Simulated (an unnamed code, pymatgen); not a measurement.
## La4Sb3: a ladder of relaxations against experiment

The experiment: a structure determination of La4Sb3 (Acta Crystallographica B (24,1968-38,1982) 36 221 1980; from the Crystallography Open Database) gives coordinates of symmetry I-43d and, in the standard setting, a = 9.6490 Å; the temperature isn't stated. Of 1 other database entry left by a screen for date, conditions and known doubts (one for each paper, copies merged, outliers from papers on other subjects dropped), 1 agrees within 0.3 % on the edges; its volume differs by -0.6 %. The calculations give a static lattice, without the thermal and zero-point expansion that the measured cell holds, so a cell somewhat smaller than measured can be the better one. How near does each level of theory come, and at what cost?

Program: the unnamed code. Level of theory: plane-wave DFT, scalar-relativistic, without spin-orbit coupling; levels PBEsol, r2SCAN, LDA, PBEsol-D3(BJ) and r2SCAN+rVV10, program as each step says. Results are calculated unless marked as measured.

### 1. Starting point

Symmetry: I-43d, No. 220, cubic system. Conventional cell: a = 9.649 Å, b = 9.649 Å, c = 9.649 Å, α = 90.00°, β = 90.00°, γ = 90.00°. Nearest to La lie 6 Sb at 3.21 to 3.48 Å. Nearest to Sb lie 8 La at 3.21 to 3.48 Å. Farther neighbours are not listed.

### 2. PBEsol, the base run

The work starts with PBEsol at the base settings of this series. The cutoff is 420 eV.

Contents of input.yaml:

```yaml
crystal:
  lattice:
    - [-4.8245, 4.8245, 4.8245]
    - [4.8245, -4.8245, 4.8245]
    - [4.8245, 4.8245, -4.8245]
  atoms:
    - { symbol: La, position: [0.14126, 0.14126, 0.14126] }
    - { symbol: La, position: [0.85874, 0.5, 0.0] }
    - { symbol: La, position: [0.5, 0.0, 0.35874] }
    - { symbol: La, position: [0.0, 0.85874, 0.5] }
    - { symbol: La, position: [0.35874, 0.5, 0.0] }
    - { symbol: La, position: [0.64126, 0.64126, 0.64126] }
    - { symbol: La, position: [0.0, 0.35874, 0.5] }
    - { symbol: La, position: [0.5, 0.0, 0.85874] }
    - { symbol: Sb, position: [0.25, 0.625, 0.375] }
    - { symbol: Sb, position: [0.375, 0.25, 0.625] }
    - { symbol: Sb, position: [0.75, 0.875, 0.125] }
    - { symbol: Sb, position: [0.125, 0.75, 0.875] }
    - { symbol: Sb, position: [0.625, 0.375, 0.25] }
    - { symbol: Sb, position: [0.875, 0.125, 0.75] }
kpoints:
  mp_grid: { grid: [5, 5, 5] }
scf:
  occupations: { method: fermi_dirac, width: 0.05 }
hamiltonian:
  xc: pbesol
  pseudopotentials: { kind: paw, paw: { folder: soft_1 }, xc_functional: pbe }
relax:
  f_tol: 0.01
  max_steps: 60
  cell: { stress_tol: 0.02 }
output:
  forces: true
  stress: true
```

Started as:

```sh
> dft run input.yaml --threads 4 --pin off --max-ram 8192MiB --backend cpu --events-out ev --progress --plain --runs-dir out
```

Numbers of over 12 decimals in the logs are rounded to 6 here.

What it wrote:

```text
Engine: dft, x86_64-unknown-linux-gnu
Pseudopotentials: kind: paw
Pseudopotential: La, paw, valence charge 11, recommended cutoff 420 eV (normal), soft_1/La.paw
Pseudopotential: Sb, paw, valence charge 15, recommended cutoff 420 eV (normal), soft_1/Sb.paw
Functional definition: PBEsol
  exchange = pbesol_x
  correlation = pbesol_c
Crystal: 14 atoms, lattice volume = 449.176 Å³
Basis set: ecut = 420 eV, 8685 PW (Γ), exchange–correlation on 120×120×120 points (8 copies of the dense FFT grid, shifted against one another)
Bands: 107, of which v1, the nominal top of the filled ones, is band 89 counted from 1 (88 counted from 0)
Symmetry: 24 space group operations
Space group: I-43d (ITA 220), of the structure as read, at distance tolerance 7.7e-5 Å
k-points: 10 of 125 (time reversal used)
Non-local potential: La, projectors of the file, l = 0: 3, l = 1: 2, l = 2: 2, l = 3: 3
Non-local potential: Sb, projectors of the file, l = 0: 2, l = 1: 2, l = 2: 2, l = 3: 1
PAW form: soft (Blöchl's): semilocal exchange-correlation on the pseudo side does not see the compensation charge
PAW frozen core: La, regenerated for the run's functional, and the local potential with it (the file was generated under x = pbe(κ = 0.804, μ = 0.219515), c = pbe(β = 0.066725))
PAW frozen core: Sb, regenerated for the run's functional, and the local potential with it (the file was generated under x = pbe(κ = 0.804, μ = 0.219515), c = pbe(β = 0.066725))
PAW one-centre angular grid: La, 590 points (default); XC on 64 Gauss nodes
PAW one-centre angular grid: Sb, 590 points (default); XC on 64 Gauss nodes
Initial density: superposition of atomic densities (chi_scale 0.1, normalization cell, long waves kept (reshape's long-wave potential 0.00 eV rms))
Initial wavefunctions: pseudopotential atomic-orbital guess
Functional: x = pbesol(κ = 0.804, μ = 0.123457), c = pbesol(β = 0.046)
SCF iter   1: F=—  HF=-87760.835940 eV  |F-HF|=—  |Δ(HF+E_count)|=         —  Δρ=3.48e-2  dr2=1.21e1  ethr=3.10e-3  ⟨swp⟩=7.0  Hψ=5103  notcnv=0
preconditioner: auto → Kerker (q_TF=auto, 2.338 Å⁻¹)  [metal: Δε(μ)=0.006 eV  Ē_g=10.427 eV  σ=0.050 eV  W_gap=0.03  n_scr=86 (ndim 8)  ℏωp=17.7 eV  f_vac=0.000  D(μ)=16.09/eV (n_scr^D=134)]
SCF iter   2: F=—  HF=-87757.560645 eV  |F-HF|=—  |Δ(HF+E_count)|=    3.28e0  Δρ=1.78e-2  dr2=2.60e0  ethr=3.10e-3  ⟨swp⟩=5.4  Hψ=2589  notcnv=0
SCF iter   3: F=—  HF=-87756.882139 eV  |F-HF|=—  |Δ(HF+E_count)|=   6.79e-1  Δρ=4.42e-3  dr2=9.72e-2  ethr=1.46e-3  ⟨swp⟩=4.2  Hψ=1748  notcnv=0
SCF iter   4: F=—  HF=-87756.868466 eV  |F-HF|=—  |Δ(HF+E_count)|=   1.37e-2  Δρ=1.11e-3  dr2=8.67e-3  ethr=5.46e-5  ⟨swp⟩=4.0  Hψ=2478  notcnv=0
SCF iter   5: F=—  HF=-87756.867436 eV  |F-HF|=—  |Δ(HF+E_count)|=   1.03e-3  Δρ=2.80e-4  dr2=7.02e-4  ethr=4.87e-6  ⟨swp⟩=2.5  Hψ=1876  notcnv=0
SCF iter   6: F=—  HF=-87756.867359 eV  |F-HF|=—  |Δ(HF+E_count)|=   7.65e-5  Δρ=8.57e-5  dr2=4.50e-5  ethr=3.94e-7  ⟨swp⟩=2.4  Hψ=2009  notcnv=0
SCF iter   7: F=—  HF=-87756.867627 eV  |F-HF|=—  |Δ(HF+E_count)|=   2.67e-4  Δρ=2.62e-5  dr2=5.03e-6  ethr=2.53e-8  ⟨swp⟩=2.3  Hψ=1935  notcnv=0
SCF iter   8: F=—  HF=-87756.867626 eV  |F-HF|=—  |Δ(HF+E_count)|=   5.21e-7  Δρ=6.35e-6  dr2=2.15e-7  ethr=2.83e-9  ⟨swp⟩=2.0  Hψ=1456  notcnv=0
SCF iter   9: F=-87756.867626 eV  HF=-87756.867626 eV  |F-HF|=1.64e-9  |Δ(HF+E_count)|=   4.43e-8  Δρ=1.30e-6  dr2=8.49e-9  ethr=5.62e-11  ⟨swp⟩=5.0  Hψ=3956  notcnv=0
SCF 1 converged in 9 iterations: F = -87756.867626 eV  dr2 = 8.49e-9
  greatest PAW one-centre occupation: 0.996 electrons in one spin orbital (limit 2), on the Sb atom at site 9 (counted from 0), in its partial waves of l = 2
relax step   1: F+E_penalty+E_count = -87756.86762594 eV  Δ(F+E_penalty+E_count) = +0.000e0 eV  max|allowed force component| = 1.342e-2 eV/Å  Δτ_max = 0.0000 Å  P = -1.422 GPa  Ω = 449.176 Å³  (9 SCF iters, dr2 threshold 1.00e-7 eV, accepted)
[...]
relax step   2: F+E_penalty+E_count = -87756.87745428 eV  Δ(F+E_penalty+E_count) = -9.828e-3 eV  max|allowed force component| = 5.691e-2 eV/Å  Δτ_max = 0.0037 Å  P = +1.425 GPa  Ω = 428.839 Å³  energy of the carried Pulay correction = +1.070e-3 eV  (6 SCF iters, dr2 threshold 1.40e-6 eV, accepted)
[...]
relax step   3: F+E_penalty+E_count = -87756.92045911 eV  Δ(F+E_penalty+E_count) = -4.300e-2 eV  max|allowed force component| = 7.445e-3 eV/Å  Δτ_max = 0.0079 Å  P = -0.046 GPa  Ω = 438.360 Å³  energy of the carried Pulay correction = +5.630e-4 eV  (5 SCF iters, dr2 threshold 1.40e-6 eV, accepted)
[...]
relax step   4: F+E_penalty+E_count = -87756.92067904 eV  Δ(F+E_penalty+E_count) = -2.199e-4 eV  max|allowed force component| = 2.032e-3 eV/Å  Δτ_max = 0.0022 Å  P = -0.004 GPa  Ω = 437.982 Å³  energy of the carried Pulay correction = +5.829e-4 eV  (6 SCF iters, dr2 threshold 5.40e-9 eV, accepted)
[...]
relax step   5: F+E_penalty+E_count = -87756.92012808 eV  Δ(F+E_penalty+E_count) = +5.510e-4 eV  max|allowed force component| = 2.046e-3 eV/Å  Δτ_max = 0.0000 Å  P = -0.005 GPa  Ω = 437.982 Å³  stress off target by 4.80e-3 GPa  SCF on the basis re-selected at this cell (its energy is not comparable with the rows above)  (6 SCF iters)
basis re-selected at this cell: Δ(F+E_penalty+E_count) = +5.510e-4 eV, ΔP = -0.000 GPa vs the last step (what re-selecting the basis moved, of the pressure what is left beyond the Pulay correction that the steps carried, after the strain that the cell walked since its last selection, with what the two solves' SCF thresholds leave and, on support functions, any second-order correction that the steps lacked; it is no m [...]
SCF converged after 6 iterations
Free energy (F): -87756.920128 eV
Harris-Foulkes:  -87756.920128 eV  (|F-HF|=1.46e-11)
Internal energy: -87756.796773 eV  (E = F + TS)
E sigma→0 (E₀):  -87756.858451 eV
Entropy (-TS):   -0.123355 eV (-8.811 meV/atom)
Fermi energy:    11.695121 eV
--- Per-component energies (eV) ---
  E_band       = -1128.089290
  E_kinetic    = 2482.419674
  E_local      = -12087.699621  (includes V_loc(G=0)·N_el)
  E_nonlocal   = 3070.858445
  E_hartree    = 4943.743484
  E_xc         = -1726.933299
  E_vxc        = -1707.246229  (∫ρ·V_xc dr)
  E_paw        = -69457.307464  (= ΣΔE_a)
  E_vpaw       = -2773.909294  (= ΣTr[D̂ρ^β])
  E_aug_tail   = 0.000806  (compensation charges beyond the density's cutoff)
  E_ewald      = -14985.222218
  E_core_change = 3.343420  (= ΣΔE_core)
  E_smearing   = -0.123355  (= −TS)
  E_closure    = -0.000000  (closes the sum)
  Σ components = -87756.920128   (vs F -87756.920128, Δ=0.00e0)
--- Forces (eV/Å), atoms counted from 1 ---
  atom   1  La     0.00204599     0.00204599     0.00204599
  atom   2  La     0.00204599    -0.00204599    -0.00204599
  atom   3  La    -0.00204599    -0.00204599     0.00204599
  atom   4  La    -0.00204599     0.00204599    -0.00204599
  atom   5  La     0.00204599    -0.00204599    -0.00204599
  atom   6  La     0.00204599     0.00204599     0.00204599
  atom   7  La    -0.00204599     0.00204599    -0.00204599
  atom   8  La    -0.00204599    -0.00204599     0.00204599
  atom   9  Sb     0.00000000     0.00000000     0.00000000
  atom  10  Sb    -0.00000000     0.00000000    -0.00000000
  atom  11  Sb     0.00000000    -0.00000000     0.00000000
  atom  12  Sb    -0.00000000    -0.00000000    -0.00000000
  atom  13  Sb    -0.00000000     0.00000000    -0.00000000
  atom  14  Sb    -0.00000000     0.00000000    -0.00000000
  max |Σ_I F_I| component: 3.56e-17 eV/Å
--- Stress (GPa, compression-positive) ---
       -0.004800      -0.000000       0.000000
        0.000000      -0.004800       0.000000
        0.000000       0.000000      -0.004800
  P = ⅓ Tr σ = -0.0048 GPa (-0.048 kbar)
--- Relaxed structure (4 steps of the walk, 4 accepted, 1 SCFs on fresh bases) ---
  F+E_penalty+E_count = -87756.92012808 eV   max|allowed force component| = 2.046e-3 eV/Å   (the final SCF, on the basis selected at the relaxed cell)
  cell:  # Å, volume = 437.9818 Å³
    - [-4.784083, 4.784083, 4.784083]
    - [4.784083, -4.784083, 4.784083]
    - [4.784083, 4.784083, -4.784083]
  atoms:
    - { symbol: La, position: [0.142901, 0.142901, 0.142901] }
    - { symbol: La, position: [0.857099, 0.500000, 0.0] }
    - { symbol: La, position: [0.5, 0.0, 0.357099] }
    - { symbol: La, position: [0.0, 0.857099, 0.500000] }
    - { symbol: La, position: [0.357099, 0.5, 0.0] }
    - { symbol: La, position: [0.642901, 0.642901, 0.642901] }
    - { symbol: La, position: [0.0, 0.357099, 0.5] }
    - { symbol: La, position: [0.500000, 0.0, 0.857099] }
    - { symbol: Sb, position: [0.250000, 0.625, 0.375] }
    - { symbol: Sb, position: [0.375000, 0.25, 0.625] }
    - { symbol: Sb, position: [0.75, 0.875, 0.125000] }
    - { symbol: Sb, position: [0.125000, 0.75, 0.875] }
    - { symbol: Sb, position: [0.625, 0.375, 0.250000] }
    - { symbol: Sb, position: [0.875, 0.125000, 0.75] }
```

Wall time 55 s (4 threads of Intel Xeon Platinum 8375C at 2.90GHz (Ice Lake), shared host); peak memory 1.5 GiB.

The PAW files were generated with PBE; the program regenerates their frozen core and local potential for this functional.

Relaxation path:

| step | energy less that of the first step (eV) | largest force component (eV/Å) | pressure (GPa) | volume (Å³) |
| --- | --- | --- | --- | --- |
| 1 | 0.0000 | 0.0134 | -1.42 | 449.18 |
| 2 | -0.0098 | 0.0569 | 1.43 | 428.84 |
| 3 | -0.0528 | 0.0074 | -0.05 | 438.36 |
| 4 | -0.0531 | 0.0020 | 0.00 | 437.98 |
| 5* | -0.0525 | 0.0020 | 0.00 | 437.98 |

Relaxation steps marked * repeat the geometry before them on a plane-wave basis chosen anew for their cell, so energy and pressure can jump there.

Forces are held to the 24 operations that the run works with; a distortion that breaks them can't arise in this run.

| conventional cell, symmetrised | before | after | change |
| --- | --- | --- | --- |
| a (Å) | 9.649 | 9.568 | -0.8 % |
| b (Å) | 9.649 | 9.568 | -0.8 % |
| c (Å) | 9.649 | 9.568 | -0.8 % |
| volume (Å³/atom) | 32.08 | 31.28 | -2.5 % |

The atoms that moved most (Å, as changes of fractional coordinates times the final cell):

| atom | dx | dy | dz | length |
| --- | --- | --- | --- | --- |
| La2 | 0.008 | -0.008 | -0.008 | 0.014 |
| La4 | -0.008 | 0.008 | -0.008 | 0.014 |
| La8 | -0.008 | -0.008 | 0.008 | 0.014 |
| La1 | 0.008 | 0.008 | 0.008 | 0.014 |
| La3 | -0.008 | -0.008 | 0.008 | 0.014 |
| La5 | 0.008 | -0.008 | -0.008 | 0.014 |
| La7 | -0.008 | 0.008 | -0.008 | 0.014 |
| La6 | 0.008 | 0.008 | 0.008 | 0.014 |

The relaxed structure:

```xyz
14
Lattice="-4.7841 4.7841 4.7841 4.7841 -4.7841 4.7841 4.7841 4.7841 -4.7841" Properties=species:S:1:pos:R:3 pbc="T T T"
La    0.6837    0.6837    0.6837
La   -1.7084    1.7084    6.4925
La   -0.6837    4.1004    0.6837
La    6.4925   -1.7084    1.7084
La    0.6837   -0.6837    4.1004
La    3.0757    3.0757    3.0757
La    4.1004    0.6837   -0.6837
La    1.7084    6.4925   -1.7084
Sb    3.5881    0.0000    2.3920
Sb    2.3920    3.5881    0.0000
Sb    1.1960    0.0000    7.1761
Sb    7.1761    1.1960    0.0000
Sb    0.0000    2.3920    3.5881
Sb    0.0000    7.1761    1.1960
```

Conventional cell: a = 9.5682 Å (-0.84 %); volume 31.284 Å³ an atom.

PBEsol: volume error -2.5 %.

### 3. r2SCAN

One rung up, r2SCAN tells covalent, metallic and weak bonds apart. The cutoff is 500 eV.

input.yaml: that of step 2 with these lines changed.

```diff
@@ -25,4 +25,4 @@
 hamiltonian:
-  xc: pbesol
-  pseudopotentials: { kind: paw, paw: { folder: soft_1 }, xc_functional: pbe }
+  xc: r2scan
+  pseudopotentials: { kind: paw, paw: { folder: soft_1 } }
 relax:
```

What it wrote:

```text
[...]
Crystal: 14 atoms, lattice volume = 449.176 Å³
Basis set: ecut = 500 eV, 11393 PW (Γ), exchange–correlation on 256×256×256 points (64 copies of the dense FFT grid, shifted against one another)
Bands: 107, of which v1, the nominal top of the filled ones, is band 89 counted from 1 (88 counted from 0)
Symmetry: 24 space group operations
[...]
- { symbol: La, position: [0.640887, 0.640887, 0.640887] }
    - { symbol: La, position: [0.0, 0.359113, 0.500000] }
    - { symbol: La, position: [0.5, 0.0, 0.859113] }
    - { symbol: Sb, position: [0.250000, 0.625, 0.375] }
    - { symbol: Sb, position: [0.375000, 0.25, 0.625] }
    - { symbol: Sb, position: [0.75, 0.875, 0.125000] }
    - { symbol: Sb, position: [0.125000, 0.75, 0.875] }
    - { symbol: Sb, position: [0.625, 0.375, 0.250000] }
    - { symbol: Sb, position: [0.875, 0.125000, 0.75] }
[key lines of the parts left out:]
SCF converged after 6 iterations
Free energy (F): -89132.871927 eV
Fermi energy:    11.395895 eV
P = ⅓ Tr σ = 0.0011 GPa (0.011 kbar)
```

The job ended after 1.7 min (4 threads; peak memory 2.5 GiB).

The PAW files were generated with PBE; the program regenerates their frozen core for this functional.

Conventional cell: a = 9.7246 Å (+0.78 %); volume 32.844 Å³ an atom.

r2SCAN: volume error +2.4 %, against -2.5 % for PBEsol; the edges move by 1.64 % at most.

### 4. LDA

LDA binds too strongly as a rule, so it should give a small cell.

input.yaml: that of step 3 with these lines changed.

```diff
@@ -25,4 +25,4 @@
 hamiltonian:
-  xc: r2scan
-  pseudopotentials: { kind: paw, paw: { folder: soft_1 } }
+  xc: lda
+  pseudopotentials: { kind: paw, paw: { folder: soft_1 }, xc_functional: pbe }
 relax:
```

What it wrote:

```text
[...]
Crystal: 14 atoms, lattice volume = 449.176 Å³
Basis set: ecut = 420 eV, 8685 PW (Γ)
Bands: 107, of which v1, the nominal top of the filled ones, is band 89 counted from 1 (88 counted from 0)
Symmetry: 24 space group operations
[...]
k-points: 10 of 125 (time reversal used)
[...]
- { symbol: La, position: [0.643795, 0.643795, 0.643795] }
    - { symbol: La, position: [0.0, 0.356205, 0.500000] }
    - { symbol: La, position: [0.5, 0.0, 0.856205] }
    - { symbol: Sb, position: [0.250000, 0.625, 0.375] }
    - { symbol: Sb, position: [0.375000, 0.25, 0.625] }
    - { symbol: Sb, position: [0.75, 0.875, 0.125000] }
    - { symbol: Sb, position: [0.125000, 0.75, 0.875] }
    - { symbol: Sb, position: [0.625, 0.375, 0.250000] }
    - { symbol: Sb, position: [0.875, 0.125000, 0.75] }
[key lines of the parts left out:]
SCF converged after 6 iterations
Free energy (F): -86642.050790 eV
Fermi energy:    11.901114 eV
P = ⅓ Tr σ = 0.0011 GPa (0.011 kbar)
```

Elapsed: 63 s, on 4 threads; peak memory 1.5 GiB; 4.1 min of CPU time.

Conventional cell: a = 9.4887 Å (-1.66 %); volume 30.512 Å³ an atom.

LDA: volume error -4.9 %, against -2.5 % for PBEsol; the edges move by 0.83 % at most.

[end of part 1 of 2]

[Logs are printed without paths, hosts, clocks, repeated set-up lines and the standing remarks that a program may print on its own settings, such as how far it seeks lower states.]

[Hosts, paths, dates, database ids (printed as entryN), source tags and the programs' standing remarks are cut or masked in the printed files.]

[Quantum ESPRESSO's closing line is left out.]
